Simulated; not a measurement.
**GeS (Pnma): given cell or relaxed cell?**

How far does the choice of cell move the gap? The case is GeS (Pnma).

Main program and level: unnamed code; PBE, HSE06 and G0W0, plane waves, PAW.

**What was measured.**

- Gap 1.78 eV: optical gap: neutral exciton X, direct transition at Gamma, polarized along armchair; exciton binding not added; photoluminescence and reflectance contrast; 5 K; bulk crystal (“Anisotropic Optical and Vibrational Properties of GeS”, 2021, pmc:8624986).

- Gap 1.778 eV: optical gap: free neutral exciton (X) energy extrapolated to 0 K, armchair polarized, from PL; temperature-dependent photoluminescence, O'Donnell fit; 0 K; bulk crystal (about 50 nm thick flake encapsulated in h-BN) (“Optical properties of orthorhombic germanium sulfide: Unveiling the Anisotropic Nature of Wannier Exciton”, 2023, arxiv:2305.00174).

This is a report of a sequence of runs, with most program output left out.

## 1. The structure

The structure is orthorhombic, space group Pnma (No. 62). The conventional cell has a = 10.481 Å, b = 3.646 Å, c = 4.299 Å, α = 90.00°, β = 90.00°, γ = 90.00°. Nearest to Ge lie 3 S at 2.44 to 2.45 Å. S has 3 Ge at 2.44 to 2.45 Å nearest. Farther neighbours and most contacts between anions are not listed.

The cell and positions come from the Crystallography Open Database and are kept as given unless a step says otherwise. The default PAW set here is soft_2. Its files were made with PBE.

## 2. PBE bands at the given cell

The cheap functional maps the bands first; the places of the edges decide which points the dearer methods must see.

This step: DFT, PBE, plane waves, PAW.

The input, input.yaml:

```yaml
crystal:
  lattice:
    - [10.481, 0.0, 0.0]
    - [0.0, 3.646, 0.0]
    - [0.0, 0.0, 4.299]
  atoms:
    - { symbol: Ge, position: [0.1221, 0.25, 0.1277] }
    - { symbol: Ge, position: [0.3779, 0.75, 0.6277] }
    - { symbol: Ge, position: [0.6221, 0.25, 0.3723] }
    - { symbol: Ge, position: [0.8779, 0.75, 0.8723] }
    - { symbol: S, position: [0.8495, 0.25, 0.5023] }
    - { symbol: S, position: [0.6505, 0.75, 0.0023] }
    - { symbol: S, position: [0.3495, 0.25, 0.9977] }
    - { symbol: S, position: [0.1505, 0.75, 0.4977] }
kpoints:
  mp_grid: { grid: [2, 6, 6] }
  band_path:
    path:
      - [[0.0, 0.0, 0.0], [0.5, 0.0, 0.0], [0.5, 0.5, 0.0], [0.0, 0.5, 0.0], [0.0, 0.0, 0.0], [0.0, 0.0, 0.5], [0.5, 0.0, 0.5], [0.5, 0.5, 0.5], [0.0, 0.5, 0.5], [0.0, 0.0, 0.5]]
      - [[0.5, 0.0, 0.0], [0.5, 0.0, 0.5]]
      - [[0.0, 0.5, 0.0], [0.0, 0.5, 0.5]]
      - [[0.5, 0.5, 0.0], [0.5, 0.5, 0.5]]
    npoints: 10
hamiltonian:
  xc: pbe
scf:
  occupations: { method: fermi_dirac, width: 0.02 }
  n_extra_bands: 6
output:
  eigenvalues: true
  write_density: true
  write_potential: true
  elf: true
  volumetric_format: npy
```

Started as:

```bash
$ dft run input.yaml --threads 3 --pin off --max-ram 92160MiB --backend cuda --events-out ev --progress --plain --runs-dir out --devices 1 --max-vram 13GiB
```

Wall time 11 s (1 × NVIDIA H100 80GB HBM3 (shared by 6 runs) with 3 threads of AMD EPYC 7R13 (Zen 3), shared host); peak memory 1 GiB.

Numbers from this step:

| Property | Result |
| --- | --- |
| filled bands | 40 |
| gap | 1.123 eV |
| valence top at | k = (0.000, 0.000, 0.300) |
| conduction bottom at | Γ |
| least direct gap | 1.126 eV |

The gap is indirect, with the least direct gap 0.004 eV higher.

## 3. The relaxed cell

Cell and ions were relaxed with PBE-D3(BJ); that run is not shown. It left this cell:

It takes space group Pnma (No. 62, orthorhombic). Conventional cell: a = 10.682 Å, b = 3.682 Å, c = 4.353 Å, α = 90.00°, β = 90.00°, γ = 90.00°. Nearest to Ge lie 3 S at 2.46 Å. Nearest to S lie 3 Ge at 2.46 Å. Farther neighbours and most contacts between anions are not listed.

## 4. PBE at the relaxed cell

The cell differs from the one that the last finished run ended in (a 10.481 → 10.682 Å, b 3.646 → 3.682 Å, c 4.299 → 4.353 Å).

input.yaml, the sections that differ from step 2:

```yaml
crystal:
  lattice:
    - [10.6820214126, 0.0, 0.0]
    - [0.0, 3.682254321, 0.0]
    - [0.0, 0.0, 4.3532063015]
  atoms:
    - { symbol: Ge, position: [0.1251145425, 0.25, 0.132680872] }
    - { symbol: Ge, position: [0.3748854575, 0.75, 0.632680872] }
    - { symbol: Ge, position: [0.6251145425, 0.25, 0.367319128] }
    - { symbol: Ge, position: [0.8748854575, 0.75, 0.867319128] }
    - { symbol: S, position: [0.8491387873, 0.25, 0.4970671429] }
    - { symbol: S, position: [0.6508612127, 0.75, -0.0029328571] }
    - { symbol: S, position: [0.3491387873, 0.25, 1.0029328571] }
    - { symbol: S, position: [0.1508612127, 0.75, 0.5029328571] }
output:
  eigenvalues: true
# kpoints, hamiltonian, scf: as in step 2
```

Wall time 11 s (1 × NVIDIA H100 80GB HBM3 (shared by 6 runs) with 3 threads); peak memory 0.96 GiB; 12 s of CPU time.

This step gave:

- gap: 1.218 eV
- valence top at: k = (0.000, 0.000, 0.300)
- conduction bottom at: Γ
- least direct gap: 1.241 eV

The gap is indirect, with the least direct gap 0.02 eV higher.

## 5. HSE06 at the relaxed cell

The screened hybrid is the usual rung above semilocal functionals: a quarter of exact exchange, cut off beyond a few ångström.

This step: DFT, HSE06, plane waves, PAW.

input.yaml, the sections that differ from step 4:

```yaml
kpoints:
  mp_grid: { grid: [2, 4, 4] }
  band_path:
    path:
      - [0.0, 0.0, 0.0]
      - [0.5, 0.0, 0.0]
      - [0.5, 0.5, 0.0]
      - [0.0, 0.5, 0.0]
      - [0.0, 0.0, 0.5]
      - [0.5, 0.0, 0.5]
      - [0.5, 0.5, 0.5]
      - [0.0, 0.5, 0.5]
      - [0.0, 0.0, 0.3]
    npoints: 1
hamiltonian:
  xc: hse06
scf:
  occupations: { method: fixed }
  n_extra_bands: 6
# crystal, output: as in step 4
```

The job ended after 35 s (1 × NVIDIA H100 80GB HBM3 (shared by 6 runs) with 3 threads; peak memory 1.4 GiB).

Numbers from this step:

```yaml
gap: 1.794 eV
valence_top_at: k = (0.000, 0.000, 0.300)
conduction_bottom_at: Γ
least_direct_gap: 1.848 eV
```

The gap stands +0.58 eV against PBE.

## 6. G0W0 at the relaxed cell

G0W0 replaces the xc potential by the self-energy, built once from these orbitals. Only a window of levels is corrected, while the sums run over the empty bands that the input names.

This step: G0W0 on PBE, plane waves, PAW.

input.yaml, as its differences from that of step 5:

```diff
@@ -16,20 +16,11 @@
   mp_grid: { grid: [2, 4, 4] }
-  band_path:
-    path:
-      - [0.0, 0.0, 0.0]
-      - [0.5, 0.0, 0.0]
-      - [0.5, 0.5, 0.0]
-      - [0.0, 0.5, 0.0]
-      - [0.0, 0.0, 0.5]
-      - [0.5, 0.0, 0.5]
-      - [0.5, 0.5, 0.5]
-      - [0.0, 0.5, 0.5]
-      - [0.0, 0.0, 0.3]
-    npoints: 1
 hamiltonian:
-  xc: hse06
+  xc: pbe
 scf:
   occupations: { method: fixed }
-  n_extra_bands: 6
-output:
-  eigenvalues: true
+gw:
+  n_empty_bands: 511
+  ecut_chi: 120
+  qp_bands: [v2, c2]
+  qp_kpoints: band_edges
+  screening: { model: contour_deformation }
```

The job ended after 45 s (1 × NVIDIA H100 80GB HBM3 (shared by 6 runs) with 3 threads; peak memory 2.4 GiB).

This step gave:

* bands summed: 551
* RPA ε∞ on this mesh (eigenvalues): 10.37, 10.81, 13.73
* plane waves in the screening matrix: 515
* G0W0 gap on the mesh: 1.677 eV
* k of the valence top: 0, 0, 0
* k of the conduction bottom: 0, 0, 0
* starting gap on the mesh: 1.241 eV
* least direct G0W0 gap on the computed points: 1.677 eV

The gap on the mesh goes from 1.24 eV to 1.68 eV, a correction of +0.44 eV. Between the two edge states, bare exchange in place of the xc potential would open the gap by 5.30 eV, and correlation takes back 4.86 eV. The start differs from the 1.22 eV found before because this mesh misses an edge.

## 7. G0W0 at the given cell

The input, input.yaml:

```yaml
crystal:
  lattice:
    - [10.481, 0.0, 0.0]
    - [0.0, 3.646, 0.0]
    - [0.0, 0.0, 4.299]
  atoms:
    - { symbol: Ge, position: [0.1221, 0.25, 0.1277] }
    - { symbol: Ge, position: [0.3779, 0.75, 0.6277] }
    - { symbol: Ge, position: [0.6221, 0.25, 0.3723] }
    - { symbol: Ge, position: [0.8779, 0.75, 0.8723] }
    - { symbol: S, position: [0.8495, 0.25, 0.5023] }
    - { symbol: S, position: [0.6505, 0.75, 0.0023] }
    - { symbol: S, position: [0.3495, 0.25, 0.9977] }
    - { symbol: S, position: [0.1505, 0.75, 0.4977] }
kpoints:
  mp_grid: { grid: [2, 4, 4] }
hamiltonian:
  xc: pbe
scf:
  occupations: { method: fixed }
gw:
  n_empty_bands: 490
  ecut_chi: 120
  qp_bands: [v2, c2]
  qp_kpoints: band_edges
  screening: { model: contour_deformation }
```

Elapsed: 45 s, on 1 × NVIDIA H100 80GB HBM3 (shared by 6 runs) with 3 threads; peak memory 2.3 GiB.

Numbers from this step:

| Item | Value |
| --- | --- |
| bands summed | 530 |
| RPA ε∞ on this mesh (eigenvalues) | 11.06, 11.59, 16.03 |
| plane waves in the screening matrix | 487 |
| G0W0 gap on the mesh | 1.529 eV |
| k of the valence top | 0, 0, 0 |
| k of the conduction bottom | 0, 0, 0 |
| starting gap on the mesh | 1.127 eV |
| least direct G0W0 gap on the computed points | 1.529 eV |

The gap on the mesh goes from 1.13 eV to 1.53 eV, a correction of +0.40 eV. Between the two edge states, bare exchange in place of the xc potential would open the gap by 5.19 eV, and correlation takes back 4.79 eV.

## 8. Together

G0W0 rows are gaps on the mesh, lowered by the amount that the mesh misses the start's edges, a rough step that assumes the same correction there.

```tsv
level	given cell (eV)	relaxed cell (eV)	change (eV)
PBE	1.12	1.22	+0.10
HSE06	-	1.79	-
G0W0@PBE	1.52	1.65	+0.13
```

## 9. Summary of results

```json
{"volume change": "+4.2 %", "PBE, given cell": "1.12 eV", "PBE, relaxed cell": "1.22 eV", "HSE06, relaxed cell": "1.79 eV", "G0W0@PBE, relaxed cell": "1.65 eV", "G0W0@PBE, given cell": "1.52 eV", "known limits": "not at the basis limit; no spin-orbit coupling; coarse k mesh"}
```

What this shows: Relaxation changes the volume by +4.2 % and the gap by +0.10 eV (PBE) and +0.13 eV (G0W0@PBE). Bands and cutoff are finite, so the gap is not at the basis limit. The miss can reach some tenths of an eV and take either sign; the mesh is an error of its own. The 2×4×4 mesh is coarse for this cell (its supercell is 15 Å along the shortest edge). The RPA ε∞ on it, from the PBE start, is 11.06, 11.59 and 16.03; such meshes misread the long-range screening, most where the gap is narrow. The many-body steps are scalar-relativistic: spin-orbit coupling is not in them.

[Paths, hosts, dates, memory and timing lines, banners, echoed tables and standing remarks are left out of the program output.]

[Logs are printed without paths, hosts, clocks, repeated set-up lines and the standing remarks that a program may print on its own settings, such as how far it seeks lower states.]

[Runs of the session that timed out or met a known fault of the program may be left out.]

[Cells called generated may have been cut or substituted from an entry of the Crystallography Open Database or the Materials Project.]

[Hosts, paths, dates, database ids (printed as entryN), source tags and the programs' standing remarks are cut or masked in the printed files.]
